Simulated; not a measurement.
Records of electronic-structure calculations.

```
! title: Optical response of a layer of MoSeS (model structure)
! method: DFT, PBE, plane-wave PAW, default files, scalar-relativistic, independent-particle optical response without local fields (and 1 further level or step)
! program: unnamed code
! settings of one run: response mesh 22×22×1, line width 0.1 eV, carrier damping 0.03 eV, cutoff 420 eV, Fermi-Dirac occupations, smearing width 0.1 eV, geometry relaxed
! cost: 2 runs, 3.5 min in all on 4 threads of Arm Neoverse N1, shared host (the runs of this entry)
! notes: Values taken over the cell’s volume include its vacuum. The program’s warnings: optics band completion and optics on partly filled bands. Bands touch or overlap by little at this level, so the carriers are few and their weight hangs on smearing, mesh and functional. The Fermi-Dirac width of 0.1 eV acts as an electron temperature of 1200 K in the carriers’ term. The carriers’ damping of 0.03 eV is typed, not computed; it shapes the response at the lowest energies. The run has no spin polarisation; magnetic order or correlation, untested here, could change the spectrum.
! gap on the path: 0 eV
! strongest absorbance peak: 5.35 eV
! peak absorbance: 18.2 %
CELL_PARAMETERS angstrom
3.22462 0.00000 0.00000
1.61231 2.79260 0.00000
0.00000 0.00000 30.14179
ATOMIC_POSITIONS crystal
Mo 0.33333 0.33333 0.31349
Se 0.66667 0.66667 0.37259
S 0.00000 0.00000 0.26231
```

[Logs are printed without paths, hosts, clocks, repeated set-up lines and the standing remarks that a program may print on its own settings, such as how far it seeks lower states.]

[Hosts, paths, dates, database ids (printed as entryN), source tags and the programs' standing remarks are cut or masked in the printed files.]
